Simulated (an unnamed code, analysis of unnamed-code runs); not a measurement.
# Capture and optical transitions at V_O (F centre) in Li2O (Fm-3m) (+1/0), part 2 of 2

Aim: the energy curves of two charge states of V_O (F centre) in Li2O (Fm-3m) along the line between their structures, and what follows for transitions and capture. Model: a cell of 96 host atoms with 1 O taken out, both states relaxed beforehand.

unnamed code; plane-wave PAW DFT, r2SCAN; two charge states of a defect supercell on the line between their minima, with what follows for optical transitions and capture.

So far. Step 3 (The two energy curves): On a common scale the upper curve is charge +1 with an electron at the conduction bottom, so its minimum is set 2.91 eV (gap less level) over that of charge 0. Step 4 (The curves put together): ΔQ = 0.810 amu½ Å, ΔR = 0.279 Å, so the mode's mass is 8.4 amu.

**6. Orbitals for the electron–phonon coupling**

Level of this step: plane-wave DFT on norm-conserving files, r2SCAN; tight single point of a defect supercell with an export of orbitals (unnamed code).

The coupling needs overlaps of orbitals at neighbouring structures, which the program takes from norm-conserving runs with a tight threshold. They are made at the minimum of charge 0, the less charged state, and at four steps along the line, two short and two twice as long. The cutoff is set under the files' recommended 1290 eV to save time; its effect on the coupling is not tested here.

The input cc1.nc0/input.yaml has the atoms of cc1.q0.l0/input.yaml; these sections differ:

```yaml
crystal:
  symmetry: { detect: false }
basis:
  xc_grid: 2
  ecutwfc: 820
hamiltonian:
  xc: r2scan
  pseudopotentials: { kind: nc }
scf:
  occupations: { method: fermi_dirac, width: 0.01 }
  max_iter: 120
  lower_state_search: "off"
  n_extra_bands: 71
  convergence: { dr2_threshold: "1.0e-12 eV" }
output:
  orbitals: { bands: [v30, c30], seedname: "../cc1.nc0" }
  eigenstates: { localisation: true }
checkpoint:
  write: "../cc1.nc0.run"
  compress: false
  write_wavefunctions: true
  write_every: 100000
```

Left out against it: crystal.host.

Run with:

```sh
$ dft run input.yaml --threads 4 --pin off --max-ram 7536MiB --backend cpu --events-out ev --progress --plain --runs-dir out
```

Numbers of over 12 decimals in the logs are rounded to 6 here.

Log:

```text
[...]
Warning: basis.ecutwfc = 820 eV is below the records' recommended 1290 eV, and the density's cutoff is lower with it unless basis.ecutrho_ratio is high enough to keep the records' density cutoff: compare with a run at a higher cutoff
[...]
Crystal: 95 atoms, lattice volume = 764.965 Å³
Basis set: ecut = 820 eV, 40651 PW (Γ), exchange–correlation on 180×180×180 points (8 copies of the dense FFT grid, shifted against one another)
Bands: 260, of which v1, the nominal top of the filled ones, is band 189 counted from 1 (188 counted from 0)
Symmetry: 1 space group operations
k-points: 1
[...]
SCF iter   1: F=-27198.889327 eV  HF=-27197.081101 eV  |F-HF|=1.81e0  |Δ(HF+E_count)|=         —  Δρ=5.88e-2  dr2=1.53e1  dr2_τ=8.73e0  ethr=3.10e-3  ⟨swp⟩=10.0  Hψ=1558  notcnv=0  defer=21
[...]
SCF iter  16: F=-27200.785854 eV  HF=-27200.785854 eV  |F-HF|=1.09e-11  |Δ(HF+E_count)|=  7.28e-12  Δρ=9.65e-9  dr2=5.68e-13  dr2_τ=4.12e-13  ethr=1.00e-12  ⟨swp⟩=3.0  Hψ=470  notcnv=0
Converged-ψ floor refinement (derivative, response, wavefunction or occupation consumer): ⟨swp⟩=15.0  Hψ=998  notcnv=0
SCF 1 converged in 16 iterations: F = -27200.785854 eV  dr2 = 5.68e-13
SCF converged after 16 iterations
Free energy (F): -27200.785854 eV
[...]
Internal energy: -27200.785854 eV  (E = F + TS)
E sigma→0 (E₀):  -27200.785854 eV
Fermi energy:    6.844622 eV
[...]
--- Band table (eV) ---
[...]
```

Wall time 36 s (4 threads of Intel Xeon Platinum 8375C at 2.90GHz (Ice Lake), shared host); peak memory 2.1 GiB; 2.2 min of CPU time.

Levels next to the filling edge (bands from 0):

```csv
spin,band,energy (eV),occupation,spread over (atoms)
both,183,2.044,2.00,25.7
both,184,2.044,2.00,30.4
both,185,2.470,2.00,38.3
both,186,2.470,2.00,38.6
both,187,2.470,2.00,38.5
both,188,5.397,2.00,12.1
both,189,8.299,0.00,86.3
both,190,8.299,0.00,86.3
both,191,8.326,0.00,86.1
both,192,8.897,0.00,73.9
both,193,9.076,0.00,35.1
```

The displaced runs:

| Q (amu½ Å) | outcome | energy less the first (meV) | time |
| --- | --- | --- | --- |
| -0.1865 | converged | 24.92 | 37 s |
| -0.0932 | converged | 6.52 | 32 s |
| 0.0932 | converged | 5.30 | 34 s |
| 0.1865 | converged | 22.33 | 35 s |

**7. The coupling**

The slope of the matrix element between the defect level and the band-edge states, along the line, is the coupling that drives capture.

File cc1.yaml:

```yaml
reference: cc1.nc0.orbitals
displaced: [cc1.nc1.orbitals, cc1.nc2.orbitals, cc1.nc3.orbitals, cc1.nc4.orbitals]
states: [v8, c8]
```

Run with:

```sh
$ dft overlap-orbitals cc1.yaml
```

Log:

```text
5 exports of 60 bands, 1 k-points, 1 spin channels
  cc1.nc1.orbitals: displacement 0.0643 Å, of one atom 0.0200 Å at most, of the centre of mass 0.0000 Å (removed); Q -0.18648 amu^1/2 Å
[...]
electron–phonon couplings W at the reference, in eV/(amu^1/2 Å), by a polynomial of degree 3 in Q (geometries fitted: 4); the fit error is an estimate, the difference from a quadratic fit; collinearity error 3.2e-8
k-point 0 (0.0000, 0.0000, 0.0000)
  state  energy (eV)  occupation  completeness       dE/dQ
  v10         2.0371      2.0000      0.999793    -0.19165
  v9          2.0371      2.0000      0.999793    -0.19163
  v8          2.0371      2.0000      0.999793    -0.19161
  v7          2.0442      2.0000      0.999698    -0.04207
  v6          2.0442      2.0000      0.999698    -0.04184
  v5          2.0443      2.0000      0.999698    -0.04165
  v4          2.4700      2.0000      0.999447    -0.07461
  v3          2.4700      2.0000      0.999447    -0.07460
  v2          2.4700      2.0000      0.999447    -0.07457
  v1          5.3975      2.0000      0.999650     1.04375
  c1          8.2990      0.0000      0.999953     0.01141
  c2          8.2990      0.0000      0.999953     0.01144
  c3          8.3257      0.0000      0.999922    -0.07091
  c4          8.8971      0.0000      0.999966    -0.13364
  c5          9.0759      0.0000      0.999818     0.49643
  c6          9.0760      0.0000      0.999817     0.49618
  c7          9.0762      0.0000      0.999715     0.49625
  c8          9.5488      0.0000      0.999951    -0.03803
  c9          9.5488      0.0000      0.999951    -0.03791
  pair         difference (eV)         |W| |W corrected|   fit error   |W| (eV per Å of the norm)  derivative coupling of corrected W (1/(amu^1/2 Å))
  v1 c4                 3.4996    0.154694      0.159707    0.000100                     0.448520             0.045636
  c2 c9                 1.2498    0.145199      0.144442    0.000059                     0.420993             0.115574
[...]
v9 v4                 0.4329    0.003543      0.003540    0.000059                     0.010271             0.008178
[...]
largest fit error between levels: 0.000149 eV/(amu^1/2 Å)
written to cc1.orbital_overlaps
```

Elapsed: 0.29 s, on 4 threads.

W = d⟨defect|H|band⟩/dQ in eV amu⁻½ Å⁻¹, root mean square over the states named: the first spread-out states under and over the defect level, with partners within 0.06 eV, five at most; they need not be the host's band edges:

```csv
carrier,spin,defect level,edge states,|W|,|W| with the projectors' correction,fit error,slope of the defect level (same unit)
hole,both,v1,v2 v3 v4,6.2e-5,5.8e-5,1.7e-6,1.044
electron,both,v1,c1 c2 c3,0.0818,0.0792,8.6e-5,1.044
```

**8. Masses of the carriers**

A charged centre draws or repels the carrier, by a factor that depends on its mass.

File masses/input.yaml:

```yaml
crystal:
  lattice:
    - [0.0, 2.2864083378, 2.2864083378]
    - [2.2864083378, 0.0, 2.2864083378]
    - [2.2864083378, 2.2864083378, 0.0]
  atoms:
    - { symbol: Li, position: [0.75, 0.75, 0.75] }
    - { symbol: Li, position: [0.25, 0.25, 0.25] }
    - { symbol: O, position: [0.0, 0.0, 0.0] }
basis:
  ecutwfc: 500
  xc_grid: 2
hamiltonian:
  xc: r2scan
kpoints:
  mp_grid: { grid: [10, 10, 10] }
scf:
  occupations: { method: fixed }
  n_extra_bands: 6
  self_checks: high
output:
  eigenstates:
    kpoints:
      - [0.0, 0.0, 0.0]
      - [0.0, 0.0109168, 0.0109168]
      - [0.0, -0.0109168, -0.0109168]
      - [0.0109168, 0.0, 0.0109168]
      - [-0.0109168, 0.0, -0.0109168]
      - [0.0109168, 0.0109168, 0.0]
      - [-0.0109168, -0.0109168, 0.0]
      - [0.0, 0.5, 0.5]
      - [0.0, 0.5109168, 0.5109168]
      - [0.0, 0.4890832, 0.4890832]
      - [0.0109168, 0.5, 0.5109168]
      - [-0.0109168, 0.5, 0.4890832]
      - [0.0109168, 0.5109168, 0.5]
      - [-0.0109168, 0.4890832, 0.5]
checkpoint:
  read: "../edges.run"
```

Run with:

```sh
$ dft run input.yaml --threads 4 --pin off --max-ram 7536MiB --backend cpu --events-out ev --progress --plain --runs-dir out
```

Log:

```text
[...]
Crystal: 3 atoms, lattice volume = 23.905 Å³
Basis set: ecut = 500 eV, 609 PW (Γ), exchange–correlation on 48×48×48 points (8 copies of the dense FFT grid, shifted against one another)
Bands: 12, of which v1, the nominal top of the filled ones, is band 6 counted from 1 (5 counted from 0)
Symmetry: 48 space group operations
[...]
k-points: 47 of 1000
[...]
SCF converged after 2 iterations
Free energy (F): -982.197100 eV
[...]
Internal energy: -982.197100 eV  (E = F + TS)
E sigma→0 (E₀):  -982.197100 eV
Fermi energy:    2.734493 eV
[...]
--- Band table (eV; the first three rows and the last of 47) ---
  k-point 0: bands = [... 2 lower, -13.7179, 2.7345, 2.7345, 2.7345, 8.9377, 15.9735, 15.9735, 15.9735, ... 2 higher]
  k-point 1: bands = [... 2 lower, -13.6985, 2.3939, 2.6864, 2.6864, 9.2157, 15.9953, 16.1257, 16.1257, ... 2 higher]
  [... further k-points left out ...]
```

The job ended after 0.56 s (4 threads; peak memory 0.34 GiB).

Second differences of the edge levels at 0.03 Å⁻¹, averaged as inverse masses over directions and degenerate bands, give 0.51 mₑ for electrons and 1.39 mₑ for holes (no spin–orbit coupling). They enter the Sommerfeld factor and the thermal velocity alone.

**9. Capture of an electron, charge +1 to 0**

The curves, the energy released (gap less level) and the coupling give the rate of capture by emission of many phonons. The lines are broadened by 0.8 of the final state's quantum from a parabola through all points (the command fits its own curves, starred points included); the degeneracy counts equivalent final structures from the two point groups; the ions beyond the cell enter as one more mode, at the host's longitudinal optical energy from its linear-response run.

File cc1.electron.yaml:

```yaml
curves:
  runs:
    initial: [cc1.qp1_M1.lm0.4.run, cc1.qp1_M1.l0.run, cc1.qp1_M1.l0.5.run, cc1.qp1_M1.l1.run, cc1.qp1_M1.l1.4.run]
    final: [cc1.q0.lm0.4.run, cc1.q0.l0.run, cc1.q0.l0.5.run, cc1.q0.l1.run, cc1.q0.l1.4.run]
    polar_host:
      electronic_epsilon: 2.93
      static_epsilon: 6.74
      phonon_energy: "87.9 meV"
energy_released: "2.906 eV"
coupling: 0.0792
coupling_at: final
degeneracy: 1
carrier:
  effective_mass: 0.514
  charge_ratio: -1
  epsilon: 6.74
temperatures: [250, 300, 350, 400, 500, 600]
broadening: "59.3 meV"
```

Run with:

```sh
$ dft capture-carriers cc1.electron.yaml
```

Log:

```text
initial          Q = 0.8094 u^1/2 Å, phonon energy 0.07653 eV, fitted to 0.00090 eV r.m.s.
final            Q = -0.0021 u^1/2 Å, phonon energy 0.07376 eV, fitted to 0.00225 eV r.m.s.
crossing         Q = 3.4954 u^1/2 Å, 5.0547 eV over the initial minimum, past the computed points
off the line     0.0000 u^1/2 Å at the most
beyond the cell  phonon energy 0.08790 eV, Huang–Rhys factor 4.9025, in the rates and not in the crossing
volume           764.96 Å^3
   T (K)   rate (1/s)   Sommerfeld   C (cm^3/s)     σ (cm^2)
   250.0     1.8233e6     1.8953e1   2.6435e-14   1.7776e-21
   300.0     2.5507e6     1.7302e1   3.3759e-14   2.0723e-21
   350.0     3.8544e6     1.6019e1   4.7231e-14   2.6842e-21
   400.0     6.1241e6     1.4985e1   7.0198e-14   3.7318e-21
   500.0     1.6554e7     1.3404e1   1.6974e-13   8.0710e-21
   600.0     4.5000e7     1.2238e1   4.2127e-13   1.8286e-20
note: cc1.qp1_M1.lm0.4.run: stability_check_not_made
note: cc1.qp1_M1.l0.run: stability_check_not_made
note: cc1.qp1_M1.l0.5.run: stability_check_not_made
note: cc1.qp1_M1.l1.run: stability_check_not_made
note: cc1.qp1_M1.l1.4.run: stability_check_not_made
```

Run time: 0.38 s. Hardware: 4 threads.

The same call with one choice changed, at 300 K:

```csv
change,C (cm³/s),ratio to the first
none,3.38e-14,1
a broadening of 0.1 phonon quanta (wrong on purpose),2.39e-14,0.71
the coupling taken at the initial minimum (wrong on purpose),8.78e-15,0.26
"2.806 eV released, off the level's value on purpose (wrong on purpose)",1.40e-13,4.1
```

**10. Capture of a hole, charge 0 to +1**

The curves, the energy released (the level) and the coupling give the rate of capture by emission of many phonons. The lines are broadened by 0.8 of the final state's quantum from a parabola through all points (the command fits its own curves, starred points included); the degeneracy counts equivalent final structures from the two point groups; the ions beyond the cell enter as one more mode, at the host's longitudinal optical energy from its linear-response run.

File cc1.hole.yaml:

```yaml
curves:
  runs:
    initial: [cc1.q0.lm0.4.run, cc1.q0.l0.run, cc1.q0.l0.5.run, cc1.q0.l1.run, cc1.q0.l1.4.run]
    final: [cc1.qp1_M1.lm0.4.run, cc1.qp1_M1.l0.run, cc1.qp1_M1.l0.5.run, cc1.qp1_M1.l1.run, cc1.qp1_M1.l1.4.run]
    polar_host:
      electronic_epsilon: 2.93
      static_epsilon: 6.74
      phonon_energy: "87.9 meV"
energy_released: "2.861 eV"
coupling: 5.76e-05
coupling_at: initial
degeneracy: 1
carrier:
  effective_mass: 1.389
  charge_ratio: 0
  epsilon: 6.74
temperatures: [200, 250, 300, 400, 500, 600]
broadening: "61.1 meV"
```

Run with:

```sh
$ dft capture-carriers cc1.hole.yaml
```

Log:

```text
initial          Q = 0.8123 u^1/2 Å, phonon energy 0.07376 eV, fitted to 0.00225 eV r.m.s.
final            Q = 0.0008 u^1/2 Å, phonon energy 0.07653 eV, fitted to 0.00090 eV r.m.s.
[...]
off the line     0.0000 u^1/2 Å at the most
[...]
volume           764.96 Å^3
   T (K)   rate (1/s)   Sommerfeld   C (cm^3/s)     σ (cm^2)
   200.0     2.7506e0     1.0000e0   2.1041e-21   2.6004e-28
   250.0     3.5386e0     1.0000e0   2.7069e-21   2.9922e-28
   300.0     5.0336e0     1.0000e0   3.8505e-21   3.8855e-28
   400.0     1.2228e1     1.0000e0   9.3543e-21   8.1747e-28
   500.0     3.2444e1     1.0000e0   2.4818e-20   1.9399e-27
   600.0     8.4483e1     1.0000e0   6.4626e-20   4.6113e-27
note: cc1.qp1_M1.lm0.4.run: stability_check_not_made
note: cc1.qp1_M1.l0.run: stability_check_not_made
note: cc1.qp1_M1.l0.5.run: stability_check_not_made
note: cc1.qp1_M1.l1.run: stability_check_not_made
note: cc1.qp1_M1.l1.4.run: stability_check_not_made
```

Run time: 0.37 s. Hardware: 4 threads.

**11. What came out**

* level (plus 1/0) above the valence top: 2.86 eV
* ΔQ: 0.81 amu½ Å
* relaxation energy of charge plus 1: 0.46 eV
* relaxation energy of charge 0: 0.44 eV
* effective phonon of charge 0: 74 meV
* Huang–Rhys factor of charge 0: 5.9
* vertical level, plus 1 to 0: 3.70 eV above the valence top
* vertical level, 0 to plus 1: 1.99 eV above the valence top
* coupling to the filled band states v2 v3 v4: 5.8e-5 eV amu⁻½ Å⁻¹
* coupling to the empty band states c1 c2 c3: 0.079 eV amu⁻½ Å⁻¹
* capture coefficient for an electron at 300 K: 3.4e-14 cm³/s

What this shows: A change of charge +1/0 moves the atoms by ΔQ = 0.81 amu½ Å and the cell's lattice takes up 0.46 eV (charge +1) and 0.44 eV (charge 0). From the lower to the upper state's minimum the largest moves are about 0.09 Å, by 8 Li atoms, 2.1 Å from the defect's centre. From the cell's curves alone, an electron falling from the conduction bottom emits at 2.47 eV, and lifting it back takes 3.36 eV. For +1 to 0, the corrected one-particle levels (2.86 and 4.49 eV) miss the vertical level from total energies (3.70 eV) by up to 0.84 eV; r2SCAN's curvature in the occupation and the error of the finite-size corrections both go into that miss. For 0 to +1, the corrected one-particle levels (2.88 and 1.14 eV) miss the vertical level from total energies (1.99 eV) by up to 0.89 eV; r2SCAN's curvature in the occupation and the error of the finite-size corrections both go into that miss. With the corrections the emission is 2.06 eV, not 2.47: the difference comes from what the ions beyond the cell would take up later and the corrections and alignments at the two structures. Capture of an electron releases 2.91 eV; the fitted curves cross only beyond the computed points (the host's polar mode, which takes up energy too, isn't in these curves), and C is 3.4e-14 cm³/s at 300 K: of the order of radiative capture (about 1e-13 cm³/s). Along this line the defect level barely couples to the filled band states taken, so the printed hole coefficient (3.9e-21 cm³/s at 300 K) isn't taken as a result: other states of the band, or modes off this line, can couple more. One coordinate stands for all modes. Where the curves cross high up or not at all, a rate falls steeply with the energy released, so the functional's gap error can move it by orders of magnitude. Ions beyond the cell can't answer the change of charge, so relaxation energies and S on the line, which come from uncorrected cell energies, are too small in ionic hosts, in small cells by a factor that can pass two. The runs told in this session's steps took 6.2 min of wall time together, on 4 threads. Limits: sampling at the zone centre alone can move energies of charged and open-shell states by tenths of an eV or more in cells of this size; r2SCAN makes the gap too small and tends to spread out bound carriers.

[Logs are printed without paths, hosts, clocks, repeated set-up lines and the standing remarks that a program may print on its own settings, such as how far it seeks lower states.]

[Hosts, paths, dates, database ids (printed as entryN), source tags and the programs' standing remarks are cut or masked in the printed files.]

[For some hosts the program warned that the k-mesh of the response run may be too coarse for force constants and the static dielectric constant; such warnings are not shown here.]
